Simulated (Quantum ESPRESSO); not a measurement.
# AlN: the gap against the share of exact exchange, part 2 of 3

How does the gap of AlN depend on the share of exact exchange in a hybrid functional?

Quantum ESPRESSO 7.5; DFT PBE, scalar-relativistic, plane waves, PseudoDojo norm-conserving pseudopotentials, table sr-pbe-0.4.1-standard (the session's first sound run).

So far, gap on the ground-state mesh (eV): step 2 (ground state) 4.22.

The database entry behind the starting cell differs from later determinations by our own check (inner coordinate u about 0.002 short), so it need not match the best structure at ambient conditions.

### 3. Hybrid run, α = 0.01

A share α of the semilocal exchange (in the screened form, of its short-range part) is replaced by exact exchange; cell, mesh and files are the same in all hybrid runs, which are listed by α.

This step: DFT HSE-type hybrid, scalar-relativistic, plane waves, PseudoDojo norm-conserving pseudopotentials, table sr-pbe-0.4.1-standard (Quantum ESPRESSO 7.5).

Contents of scf.in:

```
&control
   calculation = 'scf'
   prefix = 'x'
   outdir = './tmp'
   pseudo_dir = './pseudo'
   tprnfor = .false.
   tstress = .false.
/
&system
   ibrav = 0
   nat = 4
   ntyp = 2
   ecutwfc = 84.0
   input_dft = 'hse'
   occupations = 'fixed'
   nbnd = 10
   nqx1 = 3
   nqx2 = 3
   nqx3 = 2
   ecutfock = 126
   exx_fraction = 0.01
/
&electrons
   conv_thr = 1.0d-08
   mixing_beta = 0.7
   electron_maxstep = 100
/
ATOMIC_SPECIES
 Al     26.9815  Al.upf
 N      14.0070  N.upf
CELL_PARAMETERS angstrom
     3.113000000    0.000000000    0.000000000
    -1.556500000    2.695937000    0.000000000
     0.000000000    0.000000000    4.981000000
ATOMIC_POSITIONS crystal
 Al     0.333333000   0.666667000   0.000000000
 Al     0.666667000   0.333333000   0.500000000
 N      0.333333000   0.666667000   0.380000000
 N      0.666667000   0.333333000   0.880000000
K_POINTS automatic
 6 6 4 0 0 0
```

Run with:

```sh
> OMP_NUM_THREADS=1 mpirun -n 4 pw.x -nk 4 -in scf.in > scf.out
```

The log of the run:

```text
[banner, memory and clock lines left out]
Program PWSCF v.7.5

     IMPORTANT: XC functional enforced from input :
     Exchange-correlation= HSE
                           (   1   4  12   4   0   0   0)
     EXX-fraction              =        0.25
     Any further DFT definition will be discarded
     Please, verify this is what you really want

     EXX fraction changed:   0.01
     Message from routine setup :
     BEWARE: nonlinear core correction is not consistent with hybrid XC
     Message from routine setup:
     using ibrav=0 with symmetry is DISCOURAGED, use correct ibrav instead

     EXX: q-point mesh:     3    3    2
     EXX: setup a grid of 144 q-points centered on each k-point
     (set verbosity='high' to see the list)

     G-vector sticks info

     bravais-lattice index     =            0
     lattice parameter (alat)  =       5.8827  a.u.
     unit-cell volume          =     282.0993 (a.u.)^3
     number of atoms/cell      =            4
     number of atomic types    =            2
     number of electrons       =        16.00
     number of Kohn-Sham states=           10
     kinetic-energy cutoff     =      84.0000  Ry
     charge density cutoff     =     336.0000  Ry
     cutoff for Fock operator  =     126.0000  Ry
     scf convergence threshold =      1.0E-08
     mixing beta               =       0.7000
     number of iterations used =            8  plain     mixing
     Exchange-correlation= HSE
                           (   1   4  12   4   0   0   0)
     EXX-fraction              =        0.01

     celldm(1)=   5.882717  celldm(2)=   0.000000  celldm(3)=   0.000000
     celldm(4)=   0.000000  celldm(5)=   0.000000  celldm(6)=   0.000000

     crystal axes: (cart. coord. in units of alat)
               a(1) = (   1.000000   0.000000   0.000000 )
               a(2) = (  -0.500000   0.866025   0.000000 )
               a(3) = (   0.000000   0.000000   1.600064 )

     reciprocal axes: (cart. coord. in units 2 pi/alat)
               b(1) = (  1.000000  0.577350 -0.000000 )
               b(2) = (  0.000000  1.154701  0.000000 )
               b(3) = (  0.000000 -0.000000  0.624975 )

     PseudoPot. # 1 for Al read from file:
     ./pseudo/Al.upf
     Pseudo is Norm-conserving + core correction, Zval =  3.0
     Using radial grid of 1876 points,  6 beta functions with:
                l(1) =   0
                l(2) =   0
                l(3) =   1
                l(4) =   1
                l(5) =   2
                l(6) =   2

     PseudoPot. # 2 for N  read from file:
     ./pseudo/N.upf
     Pseudo is Norm-conserving + core correction, Zval =  5.0
     Using radial grid of 1058 points,  4 beta functions with:
                l(1) =   0
                l(2) =   0
                l(3) =   1
                l(4) =   1

     atomic species   valence    mass     pseudopotential
     Al                3.00    26.98150     Al( 1.00)
     N                 5.00    14.00700     N ( 1.00)

     12 Sym. Ops. (no inversion) found ( 6 have fractional translation)

   Cartesian axes

     site n.     atom                  positions (alat units)
         1        Al     tau(   1) = (  -0.0000005   0.5773505   0.0000000  )
         2        Al     tau(   2) = (   0.5000005   0.2886748   0.8000321  )
         3        N      tau(   3) = (  -0.0000005   0.5773505   0.6080244  )
         4        N      tau(   4) = (   0.5000005   0.2886748   1.4080565  )

     number of k points=    21
                       cart. coord. in units 2pi/alat
        k(    1) = (   0.0000000   0.0000000   0.0000000), wk =   0.0138889
        k(    2) = (   0.0000000   0.0000000   0.1562437), wk =   0.0277778
        k(    3) = (   0.0000000   0.0000000  -0.3124875), wk =   0.0138889
        k(    4) = (   0.0000000   0.1924501   0.0000000), wk =   0.0833333
        k(    5) = (   0.0000000   0.1924501   0.1562437), wk =   0.1666667
        k(    6) = (   0.0000000   0.1924501  -0.3124875), wk =   0.0833333
        k(    7) = (   0.0000000   0.3849002   0.0000000), wk =   0.0833333
        k(    8) = (   0.0000000   0.3849002   0.1562437), wk =   0.1666667
        k(    9) = (   0.0000000   0.3849002  -0.3124875), wk =   0.0833333
        k(   10) = (   0.0000000  -0.5773503   0.0000000), wk =   0.0416667
        k(   11) = (   0.0000000  -0.5773503   0.1562437), wk =   0.0833333
        k(   12) = (   0.0000000  -0.5773503  -0.3124875), wk =   0.0416667
        k(   13) = (   0.1666667   0.2886751   0.0000000), wk =   0.0833333
        k(   14) = (   0.1666667   0.2886751   0.1562437), wk =   0.1666667
        k(   15) = (   0.1666667   0.2886751  -0.3124875), wk =   0.0833333
        k(   16) = (   0.1666667   0.4811252   0.0000000), wk =   0.1666667
        k(   17) = (   0.1666667   0.4811252   0.1562437), wk =   0.3333333
        k(   18) = (   0.1666667   0.4811252  -0.3124875), wk =   0.1666667
        k(   19) = (   0.3333333   0.5773503   0.0000000), wk =   0.0277778
        k(   20) = (   0.3333333   0.5773503   0.1562437), wk =   0.0555556
        k(   21) = (   0.3333333   0.5773503  -0.3124875), wk =   0.0277778

     Dense  grid:    29383 G-vectors     FFT dimensions: (  36,  36,  60)

     EXX: ACE will be initialized later

     Initial potential from superposition of free atoms

     starting charge      15.9951, renormalised to      16.0000
     Starting wfcs are   16 randomized atomic wfcs

     per-process dynamical memory:    25.8 Mb

     Self-consistent Calculation

     iteration #  1     ecut=    84.00 Ry     beta= 0.70
     Davidson diagonalization with overlap
     ethr =  1.00E-02,  avg # of iterations =  3.0

     total energy              =     -50.67372572 Ry
     estimated scf accuracy    <       1.20075448 Ry

     iteration #  2     ecut=    84.00 Ry     beta= 0.70
     Davidson diagonalization with overlap
     ethr =  7.50E-03,  avg # of iterations =  2.0

     total energy              =     -51.05943303 Ry
     estimated scf accuracy    <       0.73807471 Ry

     iteration #  3     ecut=    84.00 Ry     beta= 0.70
     Davidson diagonalization with overlap
     ethr =  4.61E-03,  avg # of iterations =  2.0

     total energy              =     -51.16365712 Ry
     estimated scf accuracy    <       0.01536310 Ry

     iteration #  4     ecut=    84.00 Ry     beta= 0.70
     Davidson diagonalization with overlap
     ethr =  9.60E-05,  avg # of iterations =  4.9

     total energy              =     -51.17446529 Ry
     estimated scf accuracy    <       0.03374414 Ry

     iteration #  5     ecut=    84.00 Ry     beta= 0.70
     Davidson diagonalization with overlap
[...]
-6.1442  -6.1442   2.3819   2.3819   5.5646   5.5646   5.8764   5.8764
    13.0477  13.0477

          k = 0.0000-0.5774 0.0000 (  3658 PWs)   bands (ev):

    -6.0745  -5.3795   1.6892   2.9783   3.7779   5.0453   5.3405   6.4486
    12.9323  12.9506

          k = 0.0000-0.5774 0.1562 (  3664 PWs)   bands (ev):

    -5.9624  -5.4652   1.4449   2.2889   4.5558   5.2169   5.9187   6.1998
    12.2006  13.0324

          k = 0.0000-0.5774-0.3125 (  3676 PWs)   bands (ev):

    -5.7011  -5.7010   1.5359   1.5359   5.6711   5.6711   5.7571   5.7571
    12.4425  12.4425

          k = 0.1667 0.2887 0.0000 (  3673 PWs)   bands (ev):

    -7.0659  -5.4355   2.3317   3.7570   3.7598   5.4396   6.2423   6.5179
    13.9555  14.5836

          k = 0.1667 0.2887 0.1562 (  3670 PWs)   bands (ev):

    -6.8679  -5.7275   2.4379   3.5421   4.4127   5.2104   6.0020   6.5709
    13.7021  14.3700

          k = 0.1667 0.2887-0.3125 (  3684 PWs)   bands (ev):

    -6.3427  -6.3427   2.9199   2.9199   5.3022   5.3022   5.9097   5.9097
    13.8466  13.8466

          k = 0.1667 0.4811 0.0000 (  3665 PWs)   bands (ev):

    -6.1484  -5.3161   2.1805   3.2160   3.6345   4.3497   5.5839   5.6948
    12.8957  14.3441

          k = 0.1667 0.4811 0.1562 (  3661 PWs)   bands (ev):

[...]
k = 0.1667 0.4811-0.3125 (  3660 PWs)   bands (ev):

[...]
k = 0.3333 0.5774 0.0000 (  3672 PWs)   bands (ev):

[...]
k = 0.3333 0.5774 0.1562 (  3651 PWs)   bands (ev):

[...]
k = 0.3333 0.5774-0.3125 (  3666 PWs)   bands (ev):

[...]
highest occupied, lowest unoccupied level (ev):     7.1071   11.3276

!    total energy              =     -51.17706425 Ry
     estimated scf accuracy    <          4.7E-09 Ry

     convergence has been achieved in  11 iterations

     Using ACE for calculation of exact exchange

     EXX grid:     6753 G-vectors     FFT dimensions: (  24,  24,  36)
     ACE projected onto    10 (nbndproj) and applied to    10 (nbnd) bands

     EXX: now go back to refine exchange calculation

     per-process dynamical memory:   504.4 Mb

     Self-consistent Calculation

     iteration #  1     ecut=    84.00 Ry     beta= 0.70
     Davidson diagonalization with overlap
     ethr =  1.14E-09,  avg # of iterations =  6.8

     total energy              =     -51.15032013 Ry
     estimated scf accuracy    <       0.00000159 Ry

     iteration #  2     ecut=    84.00 Ry     beta= 0.70
     Davidson diagonalization with overlap
     ethr =  9.93E-09,  avg # of iterations =  1.0

     total energy              =     -51.15032016 Ry
     estimated scf accuracy    <       0.00000015 Ry

     iteration #  3     ecut=    84.00 Ry     beta= 0.70
     Davidson diagonalization with overlap
     ethr =  9.11E-10,  avg # of iterations =  1.7

     End of self-consistent calculation

          k = 0.0000 0.0000 0.0000 (  3693 PWs)   bands (ev):

[...]
k = 0.0000 0.0000 0.1562 (  3681 PWs)   bands (ev):

[...]
k = 0.0000 0.0000-0.3125 (  3688 PWs)   bands (ev):

[...]
k = 0.0000 0.1925 0.0000 (  3671 PWs)   bands (ev):

[...]
k = 0.0000 0.1925 0.1562 (  3682 PWs)   bands (ev):

[...]
k = 0.0000 0.1925-0.3125 (  3684 PWs)   bands (ev):

[...]
k = 0.0000 0.3849-0.3125 (  3670 PWs)   bands (ev):

[...]
k = 0.0000-0.5774 0.0000 (  3658 PWs)   bands (ev):

[...]
k = 0.0000-0.5774 0.1562 (  3664 PWs)   bands (ev):

[...]
k = 0.0000-0.5774-0.3125 (  3676 PWs)   bands (ev):

[...]
k = 0.1667 0.2887-0.3125 (  3684 PWs)   bands (ev):

[...]
k = 0.1667 0.4811-0.3125 (  3660 PWs)   bands (ev):

[...]
k = 0.3333 0.5774-0.3125 (  3666 PWs)   bands (ev):

[...]
highest occupied, lowest unoccupied level (ev):     7.0735   11.3468

!    total energy              =     -51.15032017 Ry
     estimated scf accuracy    <          9.1E-09 Ry

     convergence has been achieved in   3 iterations

     Using ACE for calculation of exact exchange
     ACE projected onto    10 (nbndproj) and applied to    10 (nbnd) bands

     total energy              =     -51.15032021 Ry
     Harris-Foulkes estimate   =     -51.15032021 Ry
     est. exchange err (dexx)  =       0.00000004 Ry
     - averaged Fock potential =       0.21365514 Ry
     + Fock energy (ACE)       =      -0.10683673 Ry

     EXX: now go back to refine exchange calculation

     per-process dynamical memory:   502.1 Mb

     Self-consistent Calculation

     iteration #  1     ecut=    84.00 Ry     beta= 0.70
     Davidson diagonalization with overlap
     ethr =  9.11E-10,  avg # of iterations =  1.0

     Threshold (ethr) on eigenvalues was too large:
     Diagonalizing with lowered threshold

     Davidson diagonalization with overlap
     ethr =  3.95E-11,  avg # of iterations =  2.1

     End of self-consistent calculation

[...]
k = 0.0000 0.0000-0.3125 (  3688 PWs)   bands (ev):

[...]
k = 0.0000 0.1925-0.3125 (  3684 PWs)   bands (ev):

[...]
k = 0.0000 0.3849 0.0000 (  3671 PWs)   bands (ev):

[...]
k = 0.0000 0.3849 0.1562 (  3671 PWs)   bands (ev):

[...]
k = 0.0000 0.3849-0.3125 (  3670 PWs)   bands (ev):

[...]
k = 0.0000-0.5774 0.0000 (  3658 PWs)   bands (ev):

[...]
k = 0.0000-0.5774 0.1562 (  3664 PWs)   bands (ev):

[...]
k = 0.0000-0.5774-0.3125 (  3676 PWs)   bands (ev):

[...]
k = 0.1667 0.2887 0.0000 (  3673 PWs)   bands (ev):

[...]
k = 0.1667 0.2887 0.1562 (  3670 PWs)   bands (ev):

    -6.9619  -5.8191   2.3877   3.4961   4.3693   5.1709   5.9656   6.5347
    13.7245  14.3932

          k = 0.1667 0.2887-0.3125 (  3684 PWs)   bands (ev):

    -6.4356  -6.4356   2.8714   2.8714   5.2621   5.2621   5.8725   5.8725
    13.8686  13.8686

          k = 0.1667 0.4811 0.0000 (  3665 PWs)   bands (ev):

    -6.2410  -5.4071   2.1284   3.1679   3.5882   4.3068   5.5447   5.6563
    12.9131  14.3669

          k = 0.1667 0.4811 0.1562 (  3661 PWs)   bands (ev):

    -6.1152  -5.5210   1.8876   2.5323   3.9910   4.8402   5.2641   6.1526
    12.9681  14.2150

          k = 0.1667 0.4811-0.3125 (  3660 PWs)   bands (ev):

    -5.8128  -5.8128   1.9274   1.9274   4.4667   4.4667   6.0898   6.0898
    13.3980  13.3980

          k = 0.3333 0.5774 0.0000 (  3672 PWs)   bands (ev):

    -5.6343  -5.6343   2.2672   3.3078   3.3078   4.6468   4.6931   4.6931
    12.1973  15.5114

          k = 0.3333 0.5774 0.1562 (  3651 PWs)   bands (ev):

    -5.6114  -5.6114   2.5216   2.6466   2.6467   4.1509   5.6035   5.6036
    13.0389  15.3655

          k = 0.3333 0.5774-0.3125 (  3666 PWs)   bands (ev):

    -5.5880  -5.5880   2.2480   2.2480   3.2295   3.2295   6.2879   6.2879
    14.5698  14.5699

     highest occupied, lowest unoccupied level (ev):     7.0728   11.3466

!    total energy              =     -51.15032020 Ry
     estimated scf accuracy    <          9.7E-09 Ry

     convergence has been achieved in   1 iterations

     Using ACE for calculation of exact exchange
     ACE projected onto    10 (nbndproj) and applied to    10 (nbnd) bands

!!   total energy              =     -51.15032020 Ry
     Harris-Foulkes estimate   =     -51.15032021 Ry
     est. exchange err (dexx)  =          1.1E-10 Ry
     - averaged Fock potential =       0.21367527 Ry
     + Fock energy (ACE)       =      -0.10683854 Ry

     EXX self-consistency reached

     XML data file, charge density, pseudopotentials, collected wavefunctions
```

Run time: 22 s. Hardware: 4 MPI ranks of Arm Neoverse V2, shared host; peak memory 0.52 GiB.

This step gave:

* free energy: -695.9356 eV
* energy per atom: -173.9839 eV
* gap on the mesh of this run: 4.274 eV

At α = 0.01 the gap is 4.274 eV.

### 4. Hybrid run, α = 0.05

Against step 3, at the same geometry, the exact exchange changes.

scf.in: that of step 3 with these lines changed.

```diff
@@ -20,3 +20,3 @@
    ecutfock = 126
-   exx_fraction = 0.01
+   exx_fraction = 0.05
 /
```

The log of the run:

```text
[banner, memory and clock lines left out]
Program PWSCF v.7.5

     IMPORTANT: XC functional enforced from input :
     Exchange-correlation= HSE
                           (   1   4  12   4   0   0   0)
     EXX-fraction              =        0.25
     Any further DFT definition will be discarded
     Please, verify this is what you really want

     EXX fraction changed:   0.05
     Message from routine setup :
     BEWARE: nonlinear core correction is not consistent with hybrid XC
[...]
estimated scf accuracy    <          1.6E-09 Ry

     convergence has been achieved in   2 iterations

     Using ACE for calculation of exact exchange
     ACE projected onto    10 (nbndproj) and applied to    10 (nbnd) bands

!!   total energy              =     -51.04354513 Ry
     Harris-Foulkes estimate   =     -51.04354513 Ry
     est. exchange err (dexx)  =          2.8E-09 Ry
     - averaged Fock potential =       1.06910021 Ry
     + Fock energy (ACE)       =      -0.53455536 Ry

     EXX self-consistency reached

     XML data file, charge density, pseudopotentials, collected wavefunctions
```

The job ended after 23 s (4 MPI ranks; peak memory 0.53 GiB; 91 s of CPU time).

At α = 0.05 the gap is 4.487 eV, +213 meV from α = 0.01.

### 5. Hybrid run, α = 0.1

The geometry of step 4 again, with the exact exchange changed.

scf.in: that of step 4 with these lines changed.

```diff
@@ -20,3 +20,3 @@
    ecutfock = 126
-   exx_fraction = 0.05
+   exx_fraction = 0.1
 /
```

The log of the run:

```text
[banner, memory and clock lines left out]
Program PWSCF v.7.5

     IMPORTANT: XC functional enforced from input :
     Exchange-correlation= HSE
                           (   1   4  12   4   0   0   0)
     EXX-fraction              =        0.25
     Any further DFT definition will be discarded
     Please, verify this is what you really want

     EXX fraction changed:   0.10
     Message from routine setup :
     BEWARE: nonlinear core correction is not consistent with hybrid XC
[...]
estimated scf accuracy    <          7.3E-10 Ry

     convergence has been achieved in   1 iterations

     Using ACE for calculation of exact exchange
     ACE projected onto    10 (nbndproj) and applied to    10 (nbnd) bands

!!   total energy              =     -50.91052117 Ry
     Harris-Foulkes estimate   =     -50.91052117 Ry
     est. exchange err (dexx)  =          8.8E-11 Ry
     - averaged Fock potential =       2.14000973 Ry
     + Fock energy (ACE)       =      -1.07000813 Ry

     EXX self-consistency reached

     XML data file, charge density, pseudopotentials, collected wavefunctions
```

It took 30 s on 4 MPI ranks; peak memory 0.53 GiB; 2 min of CPU time.

At α = 0.1 the gap is 4.758 eV, +270 meV from α = 0.05.

### 6. Hybrid run, α = 0.15

Against step 5, at the same geometry, the exact exchange changes.

scf.in: that of step 5 with these lines changed.

```diff
@@ -20,3 +20,3 @@
    ecutfock = 126
-   exx_fraction = 0.1
+   exx_fraction = 0.15
 /
```

The log of the run:

```text
[banner, memory and clock lines left out]
Program PWSCF v.7.5

     IMPORTANT: XC functional enforced from input :
     Exchange-correlation= HSE
                           (   1   4  12   4   0   0   0)
     EXX-fraction              =        0.25
     Any further DFT definition will be discarded
     Please, verify this is what you really want

     EXX fraction changed:   0.15
     Message from routine setup :
     BEWARE: nonlinear core correction is not consistent with hybrid XC
[...]
estimated scf accuracy    <          6.9E-09 Ry

     convergence has been achieved in   1 iterations

     Using ACE for calculation of exact exchange
     ACE projected onto    10 (nbndproj) and applied to    10 (nbnd) bands

!!   total energy              =     -50.77798011 Ry
     Harris-Foulkes estimate   =     -50.77798011 Ry
     est. exchange err (dexx)  =          3.6E-09 Ry
     - averaged Fock potential =       3.21261960 Ry
     + Fock energy (ACE)       =      -1.60632472 Ry

     EXX self-consistency reached

     XML data file, charge density, pseudopotentials, collected wavefunctions
```

The job ended after 30 s (4 MPI ranks; peak memory 0.53 GiB).

At α = 0.15 the gap is 5.032 eV, +274 meV from α = 0.1.

### 7. Hybrid run, α = 0.2

The geometry of step 6 again, with the exact exchange changed.

scf.in: that of step 6 with these lines changed.

```diff
@@ -20,3 +20,3 @@
    ecutfock = 126
-   exx_fraction = 0.15
+   exx_fraction = 0.2
 /
```

The log of the run:

```text
[banner, memory and clock lines left out]
Program PWSCF v.7.5

     IMPORTANT: XC functional enforced from input :
     Exchange-correlation= HSE
                           (   1   4  12   4   0   0   0)
     EXX-fraction              =        0.25
     Any further DFT definition will be discarded
     Please, verify this is what you really want

     EXX fraction changed:   0.20
     Message from routine setup :
     BEWARE: nonlinear core correction is not consistent with hybrid XC
[...]
estimated scf accuracy    <          3.3E-09 Ry

     convergence has been achieved in   2 iterations

     Using ACE for calculation of exact exchange
     ACE projected onto    10 (nbndproj) and applied to    10 (nbnd) bands

!!   total energy              =     -50.64591017 Ry
     Harris-Foulkes estimate   =     -50.64591017 Ry
     est. exchange err (dexx)  =          5.0E-11 Ry
     - averaged Fock potential =       4.28688331 Ry
     + Fock energy (ACE)       =      -2.14344661 Ry

     EXX self-consistency reached

     XML data file, charge density, pseudopotentials, collected wavefunctions
```

Run time: 36 s. Hardware: 4 MPI ranks; peak memory 0.53 GiB; 2.4 min of CPU time.

At α = 0.2 the gap is 5.309 eV, +277 meV from α = 0.15.

(Continued in part 3 of 3.)

[Launcher and loader lines and one remark on files are left out of these logs.]

[Logs are printed without paths, hosts, clocks, repeated set-up lines and the standing remarks that a program may print on its own settings, such as how far it seeks lower states.]

[Hosts, paths, dates, database ids (printed as entryN), source tags and the programs' standing remarks are cut or masked in the printed files.]
